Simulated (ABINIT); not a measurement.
# K2PtBr6 (Fm-3m): zone-centre phonons, part 2 of 3

Aim: the zone-centre modes of K2PtBr6 (Fm-3m).

ABINIT 10.8.3; DFT LDA, scalar-relativistic, plane waves, JTH PAW pseudopotentials.

So far. Step 3 (Relaxing the cell and atoms): The volume changes by -10.2 % in this run and stands -10.2 % from the first cell. The relaxed cell has a = 9.987 Å (conventional setting).

The database entry behind the starting cell is an old determination (1931), so it need not match the best structure at ambient conditions.

## Step 6: Linear response at Γ

The derivative of the wavefunctions by k comes first, since the response to a field is built on it; then the field and the displacements that symmetry doesn't supply are solved at q = 0.

It reads the wavefunctions written in step 4.

dfpt_gamma.abi reads:

```
ndtset 2

# common to the responses
getwfk_filepath "gso_WFK"
kptopt 2
nqpt 1
qpt 0.0 0.0 0.0
asr 0
chneut 0

# d/dk
rfelfd1 2
rfdir1 1 1 1
iscf1 -3
tolwfr1 1.0d-20

# displacements, field
rfphon2 1
rfatpol2 1 9
rfdir2 1 1 1
rfelfd2 3
getddk2 1
tolvrs2 1.0d-10
prtwf2 0

# basis, mesh and filling
ecut 18.0
pawecutdg 36.0
ngkpt 3 3 3
nshiftk 4
shiftk 
    0.5 0.5 0.5
    0.5 0.0 0.0
    0.0 0.5 0.0
    0.0 0.0 0.5
istwfk *1
occopt 1
nband 35
nstep 100
diemac 9.0
prtebands 0
prtgsr 0

# cell and atoms
acell 13.34533104 13.34533104 13.34533104
rprim 
    0.0 0.7071067812 0.7071067812
    0.7071067812 0.0 0.7071067812
    0.7071067812 0.7071067812 0.0
ntypat 3
znucl 19 78 35
natom 9
typat 1 1 2 3 3 3 3 3 3
xred 
    0.25 0.25 0.25
    0.75 0.75 0.75
    0.0 0.0 0.0
    0.7545075832 0.2454924168 0.2454924168
    0.2454924168 0.7545075832 0.2454924168
    0.2454924168 0.7545075832 0.7545075832
    0.7545075832 0.2454924168 0.7545075832
    0.2454924168 0.2454924168 0.7545075832
    0.7545075832 0.7545075832 0.2454924168
pp_dirpath "./pseudo"
pseudos "K.xml, Pt.xml, Br.xml"
```

Run with:

```
OMP_NUM_THREADS=1 mpirun -n 16 abinit dfpt_gamma.abi > dfpt_gamma.log
```

Numbers of over 12 decimals in the logs are rounded to 6 here.

dfpt_gamma.abo, the main output file:

```text
[banners, grids, parts of the stress and lines that vanish by symmetry left out]
- input  file    -> dfpt_gamma.abi
- output file    -> dfpt_gamma.abo
- root for input  files -> dfpt_gammai
[...]
DATASET    1 : space group Fm -3 m (#225); Bravais cF (face-center cubic)
[...]
nfft =      157464          nkpt =          56
[...]
DATASET    2 : space group Fm -3 m (#225); Bravais cF (face-center cubic)
[...]
nfft =      157464          nkpt =          56
[...]
== DATASET  1 ==================================================================
[...]
cutoff_energies: {ecut:  18.0, pawecutdg:  36.0, }
[...]
Perturbation : derivative vs k along direction   1
[...]
-ETOT  1  -24.303692896874     -2.430E+01 3.431E-02 0.000E+00
 ETOT  2  -24.531378287096     -2.277E-01 7.821E-03 0.000E+00
 ETOT  3  -24.561758115310     -3.038E-02 1.330E-03 0.000E+00
 ETOT  4  -24.568114270475     -6.356E-03 4.996E-04 0.000E+00
 ETOT  5  -24.569688949548     -1.575E-03 1.170E-04 0.000E+00
[...]
At SCF step   40   max residual=  1.00E-20 < tolwfr=  1.00E-20 =>converged.
[...]
Perturbation : derivative vs k along direction   2
[...]
-ETOT  1  -24.303692896541     -2.430E+01 3.431E-02 0.000E+00
[...]
At SCF step   40   max residual=  1.00E-20 < tolwfr=  1.00E-20 =>converged.
[...]
Perturbation : derivative vs k along direction   3
[...]
-ETOT  1  -24.303692896208     -2.430E+01 3.431E-02 0.000E+00
[...]
At SCF step   40   max residual=  1.00E-20 < tolwfr=  1.00E-20 =>converged.
[...]
== DATASET  2 ==================================================================
[...]
cutoff_energies: {ecut:  18.0, pawecutdg:  36.0, }
[...]
Perturbation : displacement of atom   1   along direction   1
[...]
-ETOT  1   3406.4036760411      1.363E+02 3.976E+00 2.189E+07
[...]
At SCF step   25       vres2   =  5.32E-11 < tolvrs=  1.00E-10 =>converged.
[...]
Perturbation : displacement of atom   3   along direction   1
[...]
-ETOT  1   2691.6993194370     -7.051E+02 4.688E+00 2.486E+07
[...]
At SCF step   26       vres2   =  5.30E-12 < tolvrs=  1.00E-10 =>converged.
[...]
Perturbation : displacement of atom   4   along direction   1
[...]
-ETOT  1   989.29839901750     -8.817E+01 1.023E+00 9.239E+06
[...]
At SCF step   27       vres2   =  6.28E-11 < tolvrs=  1.00E-10 =>converged.
[...]
Perturbation : displacement of atom   4   along direction   2
[...]
-ETOT  1   1432.5746147127      3.604E+02 1.221E+00 1.306E+07
[...]
At SCF step   29       vres2   =  4.18E-12 < tolvrs=  1.00E-10 =>converged.
[...]
Perturbation : homogeneous electric field along direction   1
[...]
-ETOT  1  -81.840748189668     -8.184E+01 3.554E+00 7.894E+05
[...]
ETOT 30  -173.62589135543     -1.961E-11 1.346E-12 3.017E-10
 ETOT 31  -173.62589135543     -5.116E-13 4.996E-13 6.049E-11
 At SCF step   31       vres2   =  6.05E-11 < tolvrs=  1.00E-10 =>converged.
[...]
Dielectric tensor, in cartesian coordinates,
[...]
1   11   1   11         4.9044422436        -0.0000000000
   1   11   2   11        -0.0000000000        -0.0000000000
   1   11   3   11        -0.0000000000        -0.0000000000
   2   11   1   11        -0.0000000000        -0.0000000000
   2   11   2   11         4.9044422436        -0.0000000000
   2   11   3   11        -0.0000000000        -0.0000000000
   3   11   1   11        -0.0000000000        -0.0000000000
   3   11   2   11        -0.0000000000        -0.0000000000
   3   11   3   11         4.9044422436        -0.0000000000
  Effective charges, in cartesian coordinates,
[...]
1    1   1   11         1.2724781657         0.0000000000
   2    1   1   11         0.0000000000         0.0000000000
   3    1   1   11        -0.0000000000         0.0000000000
   1    2   1   11         1.2724781657         0.0000000000
   2    2   1   11         0.0000000000         0.0000000000
[...]
Effective charges, in cartesian coordinates,
[...]
2   11   1    9        -0.0000000000         0.0000000000
   3   11   1    9        -0.0000000001         0.0000000000
   1   11   2    9         0.0000000000         0.0000000000
   2   11   2    9        -0.0350669717         0.0000000000
   3   11   2    9        -0.0000000001         0.0000000000
   1   11   3    9        -0.0000000000         0.0000000000
   2   11   3    9        -0.0000000000         0.0000000000
   3   11   3    9        -1.5202476057         0.0000000000
  Warning: The rigid-atom proper piezoelectric tensor
[...]
Phonon wavevector (reduced coordinates) :  0.00000  0.00000  0.00000
 Phonon energies in Hartree :
[...]
Phonon frequencies in cm-1    :
- -3.520205E+01 -3.520205E+01 -3.520205E+01  5.537407E+00  5.537407E+00
-  5.537407E+00  6.340983E+01  6.340983E+01  6.340983E+01  6.491675E+01
-  6.491675E+01  6.491675E+01  7.574948E+01  7.574948E+01  7.574948E+01
-  9.934966E+01  9.934966E+01  9.934966E+01  1.129881E+02  1.129881E+02
-  1.129881E+02  1.966495E+02  1.966495E+02  2.220159E+02  2.498602E+02
-  2.498602E+02  2.498602E+02
  Phonon at Gamma, with non-analyticity in the
[...]
Phonon energies in Hartree :
[...]
Phonon frequencies in cm-1    :
- -3.520205E+01 -3.520205E+01 -3.520205E+01  5.537407E+00  5.537407E+00
-  5.542803E+00  6.340983E+01  6.340983E+01  6.491675E+01  6.491675E+01
-  6.491675E+01  7.574948E+01  7.574948E+01  7.574948E+01  8.842635E+01
-  9.934966E+01  9.934966E+01  9.934966E+01  1.129881E+02  1.129881E+02
-  1.137411E+02  1.966495E+02  1.966495E+02  2.220159E+02  2.498602E+02
-  2.498602E+02  2.534115E+02
  Phonon at Gamma, with non-analyticity in the
[...]
Phonon energies in Hartree :
[...]
Phonon frequencies in cm-1    :
- -3.520205E+01 -3.520205E+01 -3.520205E+01  5.537407E+00  5.537407E+00
-  5.542803E+00  6.340983E+01  6.340983E+01  6.491675E+01  6.491675E+01
-  6.491675E+01  7.574948E+01  7.574948E+01  7.574948E+01  8.842635E+01
-  9.934966E+01  9.934966E+01  9.934966E+01  1.129881E+02  1.129881E+02
-  1.137411E+02  1.966495E+02  1.966495E+02  2.220159E+02  2.498602E+02
-  2.498602E+02  2.534115E+02
  Phonon at Gamma, with non-analyticity in the
[...]
Phonon energies in Hartree :
[...]
Phonon frequencies in cm-1    :
- -3.520205E+01 -3.520205E+01 -3.520205E+01  5.537407E+00  5.537407E+00
-  5.542802E+00  6.340983E+01  6.340983E+01  6.491675E+01  6.491675E+01
-  6.491675E+01  7.574948E+01  7.574948E+01  7.574948E+01  8.842635E+01
-  9.934966E+01  9.934966E+01  9.934966E+01  1.129881E+02  1.129881E+02
-  1.137411E+02  1.966495E+02  1.966495E+02  2.220159E+02  2.498602E+02
-  2.498602E+02  2.534115E+02
[...]
fcart2     0.0000000000E+00  0.0000000000E+00  0.0000000000E+00
           strten2     0.0000000000E+00  0.0000000000E+00  0.0000000000E+00
================================================================================
```

It took 17 min on 16 MPI ranks of Arm Neoverse V2, shared host.

Numbers from this step:

```yaml
miss_of_the_charge_sum_rule: 0.01233 e
largest_acoustic_frequency_at_the_zone_centre_before_the_sum_rule: 5.54 cm⁻¹
highest_optical_zone_centre_mode_no_lo_to_term: 249.9 cm⁻¹
lowest_optical_zone_centre_mode: -35.2 cm⁻¹
mean_high_frequency_dielectric_constant: 4.904
largest_born_charge_in_size_third_of_the_trace: 1.272 e
```

Born charge (rows field, columns displacement), before the sum rule (e), principal values of the symmetric part by kind of site:

| atom | atoms with these values | low | middle | high | mean |
| --- | --- | --- | --- | --- | --- |
| K1 | 2 | 1.27 | 1.27 | 1.27 | 1.27 |
| Pt3 | 1 | 0.65 | 0.65 | 0.65 | 0.65 |
| Br4 | 6 | -1.52 | -0.04 | -0.04 | -0.53 |

In full for K1:

```
1.27 0.00 0.00
0.00 1.27 0.00
0.00 0.00 1.27
```

High-frequency dielectric tensor:

```
4.90 0.00 0.00
0.00 4.90 0.00
0.00 0.00 4.90
```

The acoustic modes at Γ come out as far as 5.5 cm⁻¹ from zero, where they should vanish, a small numerical error; the Born charges miss their sum rule by 0.012 e, which is good. The lowest optical mode is imaginary, 35i cm⁻¹, an instability at this level and on this k mesh.

## Step 7: Zone-centre analysis

anaddb reads the merged derivatives, imposes the acoustic sum rule and charge neutrality, and adds the LO-TO term along chosen directions.

anaddb.abi reads:

```
ddb_filepath "gamma_DDB"
output_file "anaddb.abo"
outdata_prefix "anaddb"
asr 1
chneut 1
enunit 2
eivec 1
nph1l 1
qph1l 0.0 0.0 0.0 1.0
dieflag 2
nph2l 3
qph2l 
    1.0 0.0 0.0 0.0
    0.0 0.0 1.0 0.0
    1.0 1.0 1.0 0.0
```

mrgddb.in reads:

```
gamma_DDB
merged
1
dfpt_gammao_DS2_DDB
```

Run with:

```
mrgddb < mrgddb.in > mrgddb.log
OMP_NUM_THREADS=1 anaddb anaddb.abi > anaddb.log
```

anaddb.abo, the main output file:

```text
[banners, grids, parts of the stress and lines that vanish by symmetry left out]
-outvars_anaddb: echo values of input variables ----------------------

 Flags :
[...]
Dielectric Tensor and Effective Charges
[...]
Effective charge tensors after
[...]
Phonon wavevector (reduced coordinates) :  0.00000  0.00000  0.00000
 Phonon energies in Hartree :
[...]
Phonon energies in meV     :
- -4.361534E+00 -4.361534E+00 -4.361534E+00  0.000000E+00  0.000000E+00
-  0.000000E+00  7.753370E+00  7.753370E+00  7.753370E+00  7.939539E+00
-  7.939539E+00  7.939539E+00  9.393115E+00  9.393115E+00  9.393115E+00
-  1.231430E+01  1.231430E+01  1.231430E+01  1.400089E+01  1.400089E+01
-  1.400089E+01  2.438410E+01  2.438410E+01  2.752883E+01  3.096978E+01
-  3.096978E+01  3.096978E+01
 Phonon frequencies in cm-1    :
- -3.517815E+01 -3.517815E+01 -3.517815E+01  0.000000E+00  0.000000E+00
-  0.000000E+00  6.253515E+01  6.253515E+01  6.253515E+01  6.403670E+01
-  6.403670E+01  6.403670E+01  7.576058E+01  7.576058E+01  7.576058E+01
-  9.932156E+01  9.932156E+01  9.932156E+01  1.129248E+02  1.129248E+02
-  1.129248E+02  1.966710E+02  1.966710E+02  2.220350E+02  2.497881E+02
-  2.497881E+02  2.497881E+02
 Phonon frequencies in Thz     :
- -1.054614E+00 -1.054614E+00 -1.054614E+00  0.000000E+00  0.000000E+00
-  0.000000E+00  1.874757E+00  1.874757E+00  1.874757E+00  1.919772E+00
-  1.919772E+00  1.919772E+00  2.271245E+00  2.271245E+00  2.271245E+00
-  2.977585E+00  2.977585E+00  2.977585E+00  3.385399E+00  3.385399E+00
[...]
-  7.488459E+00  7.488459E+00
 Phonon energies in Kelvin  :
[...]
-  1.429016E+02  1.429016E+02  1.429016E+02  1.624735E+02  1.624735E+02
-  1.624735E+02  2.829658E+02  2.829658E+02  3.194588E+02  3.593893E+02
-  3.593893E+02  3.593893E+02
[...]
-  1  0.00000000E+00  0.00000000E+00  0.00000000E+00
-     0.00000000E+00  0.00000000E+00  0.00000000E+00
-  2  0.00000000E+00  0.00000000E+00  0.00000000E+00
-     0.00000000E+00  0.00000000E+00  0.00000000E+00
-  3  0.00000000E+00  0.00000000E+00  0.00000000E+00
-     0.00000000E+00  0.00000000E+00  0.00000000E+00
-  4  0.00000000E+00  0.00000000E+00  0.00000000E+00
-     0.00000000E+00  0.00000000E+00  0.00000000E+00
-  5  0.00000000E+00  0.00000000E+00 -1.31010376E-03
-     0.00000000E+00  0.00000000E+00  0.00000000E+00
-  6  0.00000000E+00  0.00000000E+00  0.00000000E+00
-     0.00000000E+00  0.00000000E+00  0.00000000E+00
-  7  0.00000000E+00  0.00000000E+00  1.31010376E-03
-     0.00000000E+00  0.00000000E+00  0.00000000E+00
-  8  0.00000000E+00  1.31010376E-03  0.00000000E+00
-     0.00000000E+00  0.00000000E+00  0.00000000E+00
-  9  0.00000000E+00 -1.31010376E-03  0.00000000E+00
-     0.00000000E+00  0.00000000E+00  0.00000000E+00
[...]
-  1  0.00000000E+00  0.00000000E+00  0.00000000E+00
-     0.00000000E+00  0.00000000E+00  0.00000000E+00
-  2  0.00000000E+00  0.00000000E+00  0.00000000E+00
-     0.00000000E+00  0.00000000E+00  0.00000000E+00
-  3  0.00000000E+00  0.00000000E+00  0.00000000E+00
-     0.00000000E+00  0.00000000E+00  0.00000000E+00
-  4  0.00000000E+00  0.00000000E+00  1.31010376E-03
-     0.00000000E+00  0.00000000E+00  0.00000000E+00
-  5  0.00000000E+00  0.00000000E+00  0.00000000E+00
-     0.00000000E+00  0.00000000E+00  0.00000000E+00
[...]
-  3  0.00000000E+00  0.00000000E+00  0.00000000E+00
-     0.00000000E+00  0.00000000E+00  0.00000000E+00
-  4  0.00000000E+00  0.00000000E+00 -3.15926432E-04
-     0.00000000E+00  0.00000000E+00  0.00000000E+00
-  5  0.00000000E+00  0.00000000E+00  0.00000000E+00
-     0.00000000E+00  0.00000000E+00  0.00000000E+00
-  6  0.00000000E+00  0.00000000E+00  3.15926432E-04
-     0.00000000E+00  0.00000000E+00  0.00000000E+00
-  7  0.00000000E+00  0.00000000E+00  0.00000000E+00
-     0.00000000E+00  0.00000000E+00  0.00000000E+00
-  8 -3.15926432E-04  0.00000000E+00  0.00000000E+00
-     0.00000000E+00  0.00000000E+00  0.00000000E+00
[...]
Phonon at Gamma, with non-analyticity in the
[...]
Phonon energies in Hartree :
[...]
Phonon energies in meV     :
- -4.361534E+00 -4.361534E+00 -4.361534E+00  0.000000E+00  0.000000E+00
-  0.000000E+00  7.753370E+00  7.753370E+00  7.939539E+00  7.939539E+00
-  7.939539E+00  9.393115E+00  9.393115E+00  9.393115E+00  1.088183E+01
-  1.231430E+01  1.231430E+01  1.231430E+01  1.400089E+01  1.400089E+01
[...]
-  3.096978E+01  3.141102E+01
 Phonon frequencies in cm-1    :
[...]
-  2.497881E+02  2.533469E+02
 Phonon frequencies in Thz     :
[...]
-  7.488459E+00  7.595150E+00
 Phonon energies in Kelvin  :
[...]
-  3.593893E+02  3.645097E+02
[...]
Phonon at Gamma, with non-analyticity in the
[...]
Phonon energies in Hartree :
[...]
Phonon energies in meV     :
[...]
Phonon frequencies in cm-1    :
[...]
Phonon frequencies in Thz     :
[...]
Phonon energies in Kelvin  :
[...]
Phonon at Gamma, with non-analyticity in the
[...]
Phonon energies in Hartree :
[...]
Phonon energies in meV     :
[...]
Phonon frequencies in cm-1    :
[...]
Phonon frequencies in Thz     :
[...]
-  7.488459E+00  7.595150E+00
 Phonon energies in Kelvin  :
[...]
-  1.429016E+02  1.429016E+02  1.429016E+02  1.624735E+02  1.624735E+02
-  1.635543E+02  2.829658E+02  2.829658E+02  3.194588E+02  3.593893E+02
-  3.593893E+02  3.645097E+02
[...]
-  8 -5.69825329E-05  3.50000674E-05  4.08314115E-04
-     0.00000000E+00  0.00000000E+00  0.00000000E+00
-  9 -5.69825329E-05  3.50000674E-05  4.08314115E-04
-     0.00000000E+00  0.00000000E+00  0.00000000E+00
[...]
;  9 -3.95812169E-05 -3.95812169E-05 -7.69875361E-04
;     0.00000000E+00  0.00000000E+00  0.00000000E+00
-
```

Run time: 0.52 s. Hardware: 1 thread.

This step gave:

```yaml
highest_optical_zone_centre_mode_no_lo_to_term: 249.8 cm⁻¹
lowest_optical_zone_centre_mode: -35.18 cm⁻¹
highest_mode_moved_by_the_lo_to_term: 253.3 cm⁻¹
```

No LO-TO term; unit eigenvectors of the mass-weighted matrix, from anaddb's displacements. The modes at Γ (shares of kinetic energy by element, %) (negative means imaginary):

| mode | frequency (cm⁻¹) | K % | Pt % | Br % |
| --- | --- | --- | --- | --- |
| 1 | -35.2 | 0 | 0 | 100 |
| 2 | -35.2 | 0 | 0 | 100 |
| 3 | -35.2 | 0 | 0 | 100 |
| 4 | 0.0 | 10 | 26 | 64 |
| 5 | 0.0 | 10 | 26 | 64 |
| 6 | 0.0 | 10 | 26 | 64 |
| 7 | 62.5 | 88 | 6 | 7 |
| 8 | 62.5 | 88 | 6 | 7 |
| 9 | 62.5 | 88 | 6 | 7 |
| 10 | 64.0 | 94 | 0 | 6 |
| 11 | 64.0 | 94 | 0 | 6 |
| 12 | 64.0 | 94 | 0 | 6 |
| 13 | 75.8 | 0 | 0 | 100 |
| 14 | 75.8 | 0 | 0 | 100 |
| 15 | 75.8 | 0 | 0 | 100 |
| 16 | 99.3 | 6 | 0 | 94 |
| 17 | 99.3 | 6 | 0 | 94 |
| 18 | 99.3 | 6 | 0 | 94 |
| 19 | 112.9 | 2 | 18 | 80 |
| 20 | 112.9 | 2 | 18 | 80 |
| 21 | 112.9 | 2 | 18 | 80 |
| 22 | 196.7 | 0 | 0 | 100 |
| 23 | 196.7 | 0 | 0 | 100 |
| 24 | 222.0 | 0 | 0 | 100 |
| 25 | 249.8 | 0 | 50 | 50 |
| 26 | 249.8 | 0 | 50 | 50 |
| 27 | 249.8 | 0 | 50 | 50 |

Displacements in mode 2 (-35.2 cm⁻¹), the largest set to 1:
```
K1   0.00  0.00  0.00
K2   0.00  0.00  0.00
Pt3  0.00  0.00  0.00
Br4  0.00  0.00  1.00
Br5  0.00  0.00  0.00
Br6  0.00  0.00 -1.00
Br7  0.00  0.00  0.00
Br8 -1.00  0.00  0.00
Br9  1.00  0.00  0.00
```

Displacements in mode 17 (99.3 cm⁻¹), the largest set to 1:
```
K1   0.00 -0.50  0.00
K2   0.00  0.50  0.00
Pt3  0.00  0.00  0.00
Br4  0.00  0.00  1.00
Br5  0.00  0.00  0.00
Br6  0.00  0.00 -1.00
Br7  0.00  0.00  0.00
Br8  1.00  0.00  0.00
Br9 -1.00  0.00  0.00
```

With imaginary modes the relaxed-ion tensors have no meaning and are not tabulated.

The rule also moves an optical mode by 0.9 cm⁻¹.

(Part 2 of 3 ends here.)

[Host names and launcher messages were left out of these logs when they were recorded.]

[Logs are printed without paths, hosts, clocks, repeated set-up lines and the standing remarks that a program may print on its own settings, such as how far it seeks lower states.]

[Hosts, paths, dates, database ids (printed as entryN), source tags and the programs' standing remarks are cut or masked in the printed files.]
